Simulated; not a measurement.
## YZn (Fm-3m): the cell at rest

Wanted: the relaxed cell of YZn (Fm-3m).

Calculated with an electronic-structure code; DFT PBEsol, scalar-relativistic, plane waves, PAW; PAW set soft_1.

**1. The starting structure**

It takes space group Fm-3m (No. 225, cubic). Conventional cell: a = 5.926 Å, b = 5.926 Å, c = 5.926 Å, α = 90.00°, β = 90.00°, γ = 90.00°. Nearest to Y lie 6 Zn at 2.96 Å. Nearest to Zn lie 6 Y at 2.96 Å. Farther neighbours are not listed.

**2. A coarse first look**

First a cheap look: the gap decides the mesh and the occupations, the pressure tells how far the cell has to move.

Input file input.yaml:

```yaml
crystal:
  lattice:
    - [0.0, 2.962987, 2.962987]
    - [2.962987, 0.0, 2.962987]
    - [2.962987, 2.962987, 0.0]
  atoms:
    - { symbol: "Y", position: [0.0, 0.0, 0.0] }
    - { symbol: Zn, position: [0.5, 0.5, 0.5] }
kpoints:
  mp_grid: { grid: [6, 6, 6] }
hamiltonian:
  xc: pbesol
  pseudopotentials: { kind: paw, paw: { folder: soft_1 }, xc_functional: pbe }
scf:
  occupations: { method: gaussian, width: 0.1 }
output:
  forces: true
  stress: true
  eigenvalues: true
```

The run is started by

```sh
$ dft run input.yaml --threads 4 --pin off --max-ram 10240MiB --backend cpu --events-out ev --progress --plain --runs-dir out
```

Numbers of over 12 decimals in the logs are rounded to 6 here.

What it wrote:

```text
Engine: dft, aarch64-unknown-linux-gnu
Pseudopotentials: kind: paw
Pseudopotential: Y, paw, valence charge 11, recommended cutoff 420 eV (normal), soft_1/Y.paw
Pseudopotential: Zn, paw, valence charge 12, recommended cutoff 420 eV (normal), soft_1/Zn.paw
Functional definition: PBEsol
  exchange = pbesol_x
  correlation = pbesol_c
Crystal: 2 atoms, lattice volume = 52.026 Å³
[...]
--- Band table (eV; the first three rows and the last of 16) ---
  k-point 0: bands = [... 8 lower, 1.4115, 2.0542, 10.1557, 10.1557, 10.1557, 11.1565, 11.1565, 13.4437]
  k-point 1: bands = [... 8 lower, 1.4296, 2.4745, 9.2898, 9.9146, 9.9146, 10.7605, 10.7605, 12.7072]
  k-point 2: bands = [... 8 lower, 1.4688, 3.6410, 7.4345, 8.9981, 8.9981, 11.4012, 11.4012, 12.3389]
  k-point 15: bands = [... 8 lower, 1.5194, 4.6184, 7.7684, 8.1519, 8.9129, 11.7170, 12.4245, 12.4585]
[key lines of the parts left out:]
SCF converged after 9 iterations
Free energy (F): -7076.078405 eV
Fermi energy:    8.472290 eV
P = ⅓ Tr σ = -2.6376 GPa (-26.376 kbar)
```

The job ended after 1.1 s (4 threads of Arm Neoverse V1, shared host; peak memory 0.31 GiB).

This step gave:

| Item | Value |
| --- | --- |
| pressure | -2.638 GPa |
| volume per atom | 26.01 Å³ |
| gap on the k-mesh | 0 eV |

The coarse mesh shows no gap and a pressure of -2.6 GPa.

**3. Bringing the structure to rest**

The cell and atoms are relaxed, since residual forces and stress would shift the frequencies.

input.yaml, the sections that differ from step 2:

```yaml
kpoints:
  mp_grid: { grid: [12, 12, 12] }
output:
  forces: true
  stress: true
  eigenvalues: true
  write_density: true
  write_potential: true
  elf: true
  volumetric_format: npy
relax:
  adjacent_minimum: "off"
  f_tol: 0.005
  max_steps: 80
  cell: { stress_tol: 0.05 }
# crystal, hamiltonian, scf: as in step 2
```

What it wrote:

```text
[...]
Crystal: 2 atoms, lattice volume = 52.026 Å³
Basis set: ecut = 420 eV, 965 PW (Γ), exchange–correlation on 60×60×60 points (8 copies of the dense FFT grid, shifted against one another)
Bands: 16, of which v1, the nominal top of the filled ones, is band 12 counted from 1 (11 counted from 0)
Symmetry: 48 space group operations
[...]
k-points: 72 of 1728
[...]
SCF iter   1: F=—  HF=-7076.757910 eV  |F-HF|=—  |Δ(HF+E_count)|=         —  Δρ=8.22e-2  dr2=2.74e0  ethr=3.10e-3  ⟨swp⟩=4.9  Hψ=5891  notcnv=0
[...]
SCF iter   9: F=-7076.087356 eV  HF=-7076.087356 eV  |F-HF|=1.79e-10  |Δ(HF+E_count)|=   2.23e-8  Δρ=1.10e-6  dr2=4.67e-10  ethr=4.35e-10  ⟨swp⟩=9.8  Hψ=7792  notcnv=0
SCF 1 converged in 9 iterations: F = -7076.087356 eV  dr2 = 4.67e-10
[...]
relax step   1: F+E_penalty+E_count = -7076.08735622 eV  Δ(F+E_penalty+E_count) = +0.000e0 eV  max|allowed force component| = 3.675e-29 eV/Å  Δτ_max = 0.0000 Å  P = -2.569 GPa  Ω = 52.026 Å³  (9 SCF iters, dr2 threshold 1.00e-7 eV, accepted)
Crystal: 2 atoms, lattice volume = 48.447 Å³
Basis set: ecut = 420 eV, 941 PW (Γ), exchange–correlation on 60×60×60 points (8 copies of the dense FFT grid, shifted against one another)
[...]
iter 1 solved again at ethr=8.93e-5 eV; its pass at ethr=3.10e-3 eV (dr2=2.05e-2 eV) is discarded
[...]
SCF iter   7: F=-7076.104358 eV  HF=-7076.104358 eV  |F-HF|=3.10e-9  |Δ(HF+E_count)|=   3.51e-7  Δρ=2.98e-6  dr2=6.98e-9  ethr=8.70e-10  ⟨swp⟩=10.3  Hψ=8391  notcnv=0
SCF 2 converged in 7 iterations: F = -7076.104358 eV  dr2 = 6.98e-9
relax step   2: F+E_penalty+E_count = -7076.10435826 eV  Δ(F+E_penalty+E_count) = -1.700e-2 eV  max|allowed force component| = 2.557e-29 eV/Å  Δτ_max = 0.0000 Å  P = +1.340 GPa  Ω = 48.447 Å³  energy of the carried Pulay correction = +5.900e-4 eV  (7 SCF iters, dr2 threshold 2.00e-7 eV, accepted)
Crystal: 2 atoms, lattice volume = 49.617 Å³
[...]
SCF iter   6: F=-7076.108584 eV  HF=-7076.108584 eV  |F-HF|=1.01e-7  |Δ(HF+E_count)|=   9.47e-7  Δρ=1.05e-5  dr2=1.25e-7  ethr=8.70e-10  ⟨swp⟩=6.9  Hψ=7640  notcnv=0
SCF 3 converged in 6 iterations: F = -7076.108584 eV  dr2 = 1.25e-7
relax step   3: F+E_penalty+E_count = -7076.10858420 eV  Δ(F+E_penalty+E_count) = -4.226e-3 eV  max|allowed force component| = 1.788e-29 eV/Å  Δτ_max = 0.0000 Å  P = -0.100 GPa  Ω = 49.617 Å³  energy of the carried Pulay correction = +3.925e-4 eV  (6 SCF iters, dr2 threshold 2.00e-7 eV, accepted)
[...]
relax step   4: F+E_penalty+E_count = -7076.10862501 eV  Δ(F+E_penalty+E_count) = -4.081e-5 eV  max|allowed force component| = 2.321e-29 eV/Å  Δτ_max = 0.0000 Å  P = -0.004 GPa  Ω = 49.534 Å³  energy of the carried Pulay correction = +4.063e-4 eV  (5 SCF iters, dr2 threshold 2.49e-8 eV, accepted)
[...]
SCF iter   6: F=-7076.108212 eV  HF=-7076.108212 eV  |F-HF|=9.09e-13  |Δ(HF+E_count)|=  2.93e-10  Δρ=1.15e-7  dr2=4.75e-12  ethr=1.00e-12  ⟨swp⟩=6.0  Hψ=4894  notcnv=0
SCF 5 converged in 6 iterations: F = -7076.108212 eV  dr2 = 4.75e-12
relax step   5: F+E_penalty+E_count = -7076.10821219 eV  Δ(F+E_penalty+E_count) = +4.128e-4 eV  max|allowed force component| = 2.738e-29 eV/Å  Δτ_max = 0.0000 Å  P = -0.004 GPa  Ω = 49.534 Å³  stress off target by 3.91e-3 GPa  SCF on the basis re-selected at this cell (its energy is not comparable with the rows above)  (6 SCF iters)
basis re-selected at this cell: Δ(F+E_penalty+E_count) = +4.128e-4 eV, ΔP = +0.000 GPa vs the last step (what re-selecting the basis moved, of the pressure what is left beyond the Pulay correction that the steps carried, after the strain that the cell walked since its last selection, with what the two solves' SCF thresholds leave and, on support functions, any second-order correction that the steps lacked; it is no m [...]
SCF converged after 6 iterations
Free energy (F): -7076.108212 eV
[...]
Internal energy: -7076.097440 eV  (E = F + TS)
E sigma→0 (E₀):  -7076.102826 eV
Entropy (-TS):   -0.010772 eV (-5.386 meV/atom)
Fermi energy:    9.065985 eV
[...]
--- Stress (GPa, compression-positive) ---
       -0.003910       0.000000       0.000000
        0.000000      -0.003910      -0.000000
        0.000000       0.000000      -0.003910
  P = ⅓ Tr σ = -0.0039 GPa (-0.039 kbar)
--- Band table (eV; the first three rows and the last of 72) ---
  k-point 0: bands = [... 8 lower, 1.8878, 2.4519, 10.7648, 10.7648, 10.7648, 11.8499, 11.8499, 14.1808]
  k-point 1: bands = [... 8 lower, 1.8933, 2.5642, 10.5178, 10.7647, 10.7647, 11.5807, 11.5807, 13.9239]
  k-point 2: bands = [... 8 lower, 1.9086, 2.8945, 9.8604, 10.5150, 10.5150, 11.4136, 11.4136, 13.4763]
  k-point 71: bands = [... 8 lower, 2.0111, 5.2575, 8.4480, 8.4480, 9.0292, 12.9241, 12.9241, 13.2232]
--- Relaxed structure (4 steps of the walk, 4 accepted, 1 SCFs on fresh bases) ---
  F+E_penalty+E_count = -7076.10821219 eV   max|allowed force component| = 2.738e-29 eV/Å   (the final SCF, on the basis selected at the relaxed cell)
  cell:  # Å, volume = 49.5344 Å³
    - [0, 2.914913, 2.914913]
    - [2.914913, 0, 2.914913]
    - [2.914913, 2.914913, 0]
  atoms:
    - { symbol: Y, position: [0, 0, 0] }
    - { symbol: Zn, position: [0.5, 0.5, 0.5] }
```

Elapsed: 5.4 s, on 4 threads; peak memory 0.4 GiB.

Step by step:

```
step  energy less that of the first step (eV)  largest force component (eV/Å)  pressure (GPa)  volume (Å³)
   1                                   0.0000                          0.0000           -2.57        52.03
   2                                  -0.0170                          0.0000            1.34        48.45
   3                                  -0.0212                          0.0000           -0.10        49.62
   4                                  -0.0213                          0.0000            0.00        49.53
  5*                                  -0.0209                          0.0000            0.00        49.53
```

Relaxation steps marked * repeat the geometry before them on a plane-wave basis chosen anew for their cell, so energy and pressure can jump there.

Forces are held to the 48 operations that the run works with; a distortion that breaks them can't arise in this run.

```csv
"conventional cell, symmetrised",before,after,change
a (Å),5.926,5.830,-1.6 %
b (Å),5.926,5.830,-1.6 %
c (Å),5.926,5.830,-1.6 %
volume (Å³/atom),26.01,24.77,-4.8 %
```

Final coordinates:

```xyz
2
Lattice="0.0000 2.9149 2.9149 2.9149 0.0000 2.9149 2.9149 2.9149 0.0000" Properties=species:S:1:pos:R:3 pbc="T T T"
Y     0.0000    0.0000    0.0000
Zn    2.9149    2.9149    2.9149
```

This step gave:

* pressure: -0.003910 GPa
* volume per atom: 24.77 Å³

Electrostatic potential energy in the ac plane of the conventional cell at fractional y = 0.000, with atoms of Y and Zn within 0.2 Å of it. With pseudopotentials it is smooth inside the atoms' cores, unlike the true potential.

Values in eV, 16 rows by 16 columns, each cell a mean:
```
-49 -42 -18   2   7   2 -25 -53 -56 -40  -8   7   5  -7 -34 -48
-37 -26  -6   5   9   8  -6 -25 -30 -15   4   9   8   1 -17 -34
 -9  -3   4   9  11  10   8   2   0   5   9  11  10   7   1  -7
  5   7   9  11  11  11   9   7   7   8  10  11  11  10   8   5
  7   8  10  11  11   9   5   2   1   4   7  10  11  11   9   7
-11  -2   8  10   9   4  -6 -18 -22 -12   1   7  10   9   4  -8
-45 -27  -2   8   7  -3 -26 -42 -45 -35 -12   4   8   5 -15 -40
-58 -45 -11   7   5  -9 -37 -49 -50 -45 -22   1   7   0 -30 -56
-56 -40  -8   7   5  -7 -34 -48 -49 -42 -18   2   7   2 -25 -53
-30 -15   4   9   8   1 -17 -34 -37 -26  -6   5   9   8  -6 -25
  0   5   9  11  10   7   1  -7  -9  -3   4   9  11  10   8   2
  7   8  10  11  11  10   8   5   5   7   9  11  11  11   9   7
  1   4   7  10  11  11   9   7   7   8  10  11  11   9   5   2
-22 -12   1   7  10   9   4  -8 -11  -2   8  10   9   4  -6 -18
-45 -35 -12   4   8   5 -15 -40 -45 -27  -2   8   7  -3 -26 -42
-50 -45 -22   1   7   0 -30 -56 -58 -45 -11   7   5  -9 -37 -49
```
Columns run along a (5.8 Å; values clipped at the 3rd and 97th percentile), rows up along c (5.8 Å), edges of the conventional cell, whose origin can differ from the input's. Atoms in or near the plane, at fractional coordinates: Y at (0.00, 0.00), Y at (0.50, 0.50), Zn at (0.50, 0.00), Zn at (0.00, 0.50).

ELF in the ac plane of the conventional cell at fractional y = 0.000, with atoms of Y and Zn within 0.2 Å of it. It is the smooth field of the valence electrons, not physical close to the nuclei.

Values, 16 rows by 16 columns, each cell a mean:
```
0.69 0.83 0.65 0.19 0.24 0.26 0.12 0.02 0.01 0.06 0.21 0.28 0.16 0.42 0.80 0.74
0.82 0.75 0.40 0.13 0.28 0.31 0.21 0.12 0.10 0.17 0.27 0.33 0.17 0.24 0.63 0.80
0.46 0.32 0.14 0.15 0.33 0.39 0.31 0.26 0.25 0.28 0.36 0.38 0.22 0.12 0.24 0.42
0.16 0.16 0.19 0.27 0.34 0.33 0.28 0.24 0.23 0.26 0.31 0.33 0.30 0.22 0.17 0.16
0.28 0.31 0.37 0.38 0.27 0.15 0.13 0.19 0.21 0.16 0.13 0.20 0.33 0.38 0.33 0.28
0.19 0.23 0.32 0.37 0.19 0.14 0.40 0.65 0.69 0.54 0.24 0.13 0.31 0.36 0.27 0.21
0.04 0.11 0.23 0.31 0.16 0.32 0.75 0.83 0.80 0.81 0.54 0.16 0.26 0.28 0.17 0.06
0.00 0.04 0.19 0.28 0.16 0.46 0.82 0.69 0.55 0.80 0.69 0.21 0.23 0.25 0.10 0.01
0.01 0.06 0.21 0.28 0.16 0.42 0.80 0.74 0.69 0.83 0.65 0.19 0.24 0.26 0.12 0.02
0.10 0.17 0.27 0.33 0.17 0.24 0.63 0.80 0.82 0.75 0.40 0.13 0.28 0.31 0.21 0.12
0.25 0.28 0.36 0.38 0.22 0.12 0.24 0.42 0.46 0.32 0.14 0.15 0.33 0.39 0.31 0.26
0.23 0.26 0.31 0.33 0.30 0.22 0.17 0.16 0.16 0.16 0.19 0.27 0.34 0.33 0.28 0.24
0.21 0.16 0.13 0.20 0.33 0.38 0.33 0.28 0.28 0.31 0.37 0.38 0.27 0.15 0.13 0.19
0.69 0.54 0.24 0.13 0.31 0.36 0.27 0.21 0.19 0.23 0.32 0.37 0.19 0.14 0.40 0.65
0.80 0.81 0.54 0.16 0.26 0.28 0.17 0.06 0.04 0.11 0.23 0.31 0.16 0.32 0.75 0.83
0.55 0.80 0.69 0.21 0.23 0.25 0.10 0.01 0.00 0.04 0.19 0.28 0.16 0.46 0.82 0.69
```
Columns run along a (5.8 Å), rows up along c (5.8 Å), edges of the conventional cell, whose origin can differ from the input's. Atoms in or near the plane, at fractional coordinates: Y at (0.00, 0.00), Y at (0.50, 0.50), Zn at (0.50, 0.00), Zn at (0.00, 0.50).

Valence density in the ac plane of the conventional cell at fractional y = 0.000, with atoms of Y and Zn within 0.2 Å of it. It is the smooth field of the valence electrons, not physical close to the nuclei.

Ten steps, logarithmic in the rise over the least value, from '_' (0 e/Å³) to '@' (30 e/Å³), each cell a mean:
```
++==--____..--##%%++::____::==++
==--..______::--==::..____..::==
::..__________......________..::
________________________________
________________..______________
::..________..----::..______..::
**==..____..--==++==::____..::++
@@**::____::==++++++--..__..==%%
%%++::____::==++++==--____..--##
==::..____..::====--..______::--
....________..::::..__________..
________________________________
..______________________________
--::..______..::::..________..--
++==::____..::++**==..____..--==
++++--..__..==%%@@**::____::==++
```
Columns run along a (5.8 Å), rows up along c (5.8 Å), edges of the conventional cell, whose origin can differ from the input's. Atoms in or near the plane, at fractional coordinates: Y at (0.00, 0.00), Y at (0.50, 0.50), Zn at (0.50, 0.00), Zn at (0.00, 0.50).

In this step the volume went from 26.01 to 24.77 Å³/atom.

**4. Relaxing to small forces for the phonons**

Phonons need a cell at rest on their own settings, so the relaxation is repeated with tight tolerances on forces and stress, using the mesh and the filling of the phonon run that follows.

input.yaml, the sections that differ from step 3:

```yaml
crystal:
  lattice:
    - [0.0, 2.9149133251, 2.9149133251]
    - [2.9149133251, 0.0, 2.9149133251]
    - [2.9149133251, 2.9149133251, 0.0]
  atoms:
    - { symbol: "Y", position: [0.0, 0.0, 0.0] }
    - { symbol: Zn, position: [0.5, 0.5, 0.5] }
scf:
  occupations: { method: methfessel_paxton, width: 0.2 }
relax:
  adjacent_minimum: "off"
  f_tol: 0.001
  max_steps: 60
  cell: { stress_tol: 0.01 }
# kpoints, hamiltonian, output: as in step 3
```

What it wrote:

```text
[...]
Crystal: 2 atoms, lattice volume = 49.534 Å³
Basis set: ecut = 420 eV, 941 PW (Γ), exchange–correlation on 60×60×60 points (8 copies of the dense FFT grid, shifted against one another)
Bands: 16, of which v1, the nominal top of the filled ones, is band 12 counted from 1 (11 counted from 0)
[... 1 set-up line as in the run before ...]
[...]
k-points: 72 of 1728
[...]
k-point 71: bands = [... 8 lower, 2.0111, 5.2571, 8.4477, 8.4477, 9.0287, 12.9229, 12.9229, 13.2213]
--- Relaxed structure (1 steps of the walk, 1 accepted, 1 SCFs on fresh bases) ---
[...]
cell:  # Å, volume = 49.5344 Å³
    - [0.0, 2.9149133251, 2.9149133251]
    - [2.9149133251, 0.0, 2.9149133251]
    - [2.9149133251, 2.9149133251, 0.0]
  atoms:
    - { symbol: Y, position: [0.0, 0.0, 0.0] }
    - { symbol: Zn, position: [0.5, 0.5, 0.5] }
[key lines of the parts left out:]
SCF converged after 5 iterations
Free energy (F): -7076.102848 eV
Fermi energy:    9.061017 eV
P = ⅓ Tr σ = -0.0095 GPa (-0.095 kbar)
```

Run time: 2.5 s. Hardware: 4 threads; peak memory 0.4 GiB.

Little changed from the start: no atom moved by 0.005 Å and no cell edge by 0.1 %.

Numbers from this step:

* pressure: -0.009466 GPa

Valence density in the ac plane of the conventional cell at fractional y = 0.000, with atoms of Y and Zn within 0.2 Å of it. It is the smooth field of the valence electrons, not physical close to the nuclei.

Ten steps, logarithmic in the rise over the least value, from '0' (0 e/Å³) to '9' (30 e/Å³), each cell a mean:
```
5430013785200245
4310002342100124
2100000111000012
0000000000000000
0000000010000000
2100001332100012
6410013454200125
9620024555310148
8520024554300137
4210012443100023
1100001221000001
0000000000000000
1000000000000000
3210001221000013
5420012564100134
5531014896200245
```
Columns run along a (5.8 Å), rows up along c (5.8 Å), edges of the conventional cell, whose origin can differ from the input's. Atoms in or near the plane, at fractional coordinates: Y at (0.00, 0.00), Y at (0.50, 0.50), Zn at (0.50, 0.00), Zn at (0.00, 0.50).

Electrostatic potential energy in the ac plane of the conventional cell at fractional y = 0.000, with atoms of Y and Zn within 0.2 Å of it. With pseudopotentials it is smooth inside the atoms' cores, unlike the true potential.

Ten even steps from '_' (-58 eV) to '@' (11 eV), each cell a mean:
```
..::++%%@@%%==____::##@@@@##--..
--==##@@@@@@##====**%%@@@@%%++--
####@@@@@@@@@@%%%%@@@@@@@@@@%%##
@@@@@@@@@@@@@@@@@@@@@@@@@@@@@@@@
@@@@@@@@@@@@@@%%%%%%@@@@@@@@@@@@
**%%@@@@@@@@##++++**%%@@@@@@%%##
..==%%@@@@##==::..--**%%@@@@**::
__..**@@@@##--......++%%@@%%==__
__::##@@@@##--....::++%%@@%%==__
==**%%@@@@%%++----==##@@@@@@##==
%%@@@@@@@@@@%%######@@@@@@@@@@%%
@@@@@@@@@@@@@@@@@@@@@@@@@@@@@@@@
%%%%@@@@@@@@@@@@@@@@@@@@@@@@@@%%
++**%%@@@@@@%%##**%%@@@@@@@@##++
..--**%%@@@@**::..==%%@@@@##==::
....++%%@@%%==____..**@@@@##--..
```
Columns run along a (5.8 Å; values clipped at the 3rd and 97th percentile), rows up along c (5.8 Å), edges of the conventional cell, whose origin can differ from the input's. Atoms in or near the plane, at fractional coordinates: Y at (0.00, 0.00), Y at (0.50, 0.50), Zn at (0.50, 0.00), Zn at (0.00, 0.50).

ELF in the ac plane of the conventional cell at fractional y = 0.000, with atoms of Y and Zn within 0.2 Å of it. It is the smooth field of the valence electrons, not physical close to the nuclei.

Values, 16 rows by 16 columns, each cell a mean:
```
0.69 0.83 0.65 0.19 0.24 0.26 0.12 0.02 0.01 0.06 0.21 0.28 0.16 0.42 0.80 0.74
0.82 0.75 0.40 0.13 0.28 0.31 0.21 0.12 0.10 0.17 0.27 0.33 0.17 0.24 0.63 0.80
0.46 0.32 0.14 0.15 0.33 0.39 0.31 0.26 0.25 0.28 0.36 0.38 0.22 0.12 0.24 0.42
0.16 0.16 0.19 0.27 0.34 0.33 0.28 0.24 0.23 0.26 0.31 0.34 0.30 0.22 0.17 0.16
0.28 0.31 0.37 0.38 0.27 0.15 0.13 0.19 0.21 0.16 0.13 0.20 0.34 0.38 0.33 0.28
0.19 0.23 0.32 0.37 0.19 0.14 0.40 0.65 0.69 0.54 0.24 0.13 0.31 0.36 0.27 0.21
0.04 0.11 0.23 0.31 0.16 0.32 0.75 0.83 0.80 0.81 0.54 0.16 0.26 0.28 0.17 0.06
0.00 0.04 0.19 0.28 0.16 0.46 0.82 0.69 0.55 0.80 0.69 0.21 0.23 0.25 0.10 0.01
0.01 0.06 0.21 0.28 0.16 0.42 0.80 0.74 0.69 0.83 0.65 0.19 0.24 0.26 0.12 0.02
0.10 0.17 0.27 0.33 0.17 0.24 0.63 0.80 0.82 0.75 0.40 0.13 0.28 0.31 0.21 0.12
0.25 0.28 0.36 0.38 0.22 0.12 0.24 0.42 0.46 0.32 0.14 0.15 0.33 0.39 0.31 0.26
0.23 0.26 0.31 0.34 0.30 0.22 0.17 0.16 0.16 0.16 0.19 0.27 0.34 0.33 0.28 0.24
0.21 0.16 0.13 0.20 0.34 0.38 0.33 0.28 0.28 0.31 0.37 0.38 0.27 0.15 0.13 0.19
0.69 0.54 0.24 0.13 0.31 0.36 0.27 0.21 0.19 0.23 0.32 0.37 0.19 0.14 0.40 0.65
0.80 0.81 0.54 0.16 0.26 0.28 0.17 0.06 0.04 0.11 0.23 0.31 0.16 0.32 0.75 0.83
0.55 0.80 0.69 0.21 0.23 0.25 0.10 0.01 0.00 0.04 0.19 0.28 0.16 0.46 0.82 0.69
```
Columns run along a (5.8 Å), rows up along c (5.8 Å), edges of the conventional cell, whose origin can differ from the input's. Atoms in or near the plane, at fractional coordinates: Y at (0.00, 0.00), Y at (0.50, 0.50), Zn at (0.50, 0.00), Zn at (0.00, 0.50).

The forces vanish by symmetry and the pressure is -0.009 GPa, within the tolerances set. The cell now holds 24.77 Å³/atom.

**5. What came out**

```yaml
space_group_after_relaxation_within_0p01_a: Fm-3m
lattice_constant_a: 5.830 Å
lattice_constant_b: 5.830 Å
lattice_constant_c: 5.830 Å
volume_per_atom: 24.8 Å³
```

The forces vanish by symmetry and the pressure is -0.009 GPa, within the tolerances set. The cell now holds 24.77 Å³/atom. The relaxation keeps the symmetry of its start, so it says nothing on stability against lower symmetry. The runs are without spin polarisation, although the cell has an odd electron count. The PAW files were made for PBE and serve the other functionals too.

[Logs are printed without paths, hosts, clocks, repeated set-up lines and the standing remarks that a program may print on its own settings, such as how far it seeks lower states.]

[Hosts, paths, dates, database ids (printed as entryN), source tags and the programs' standing remarks are cut or masked in the printed files.]
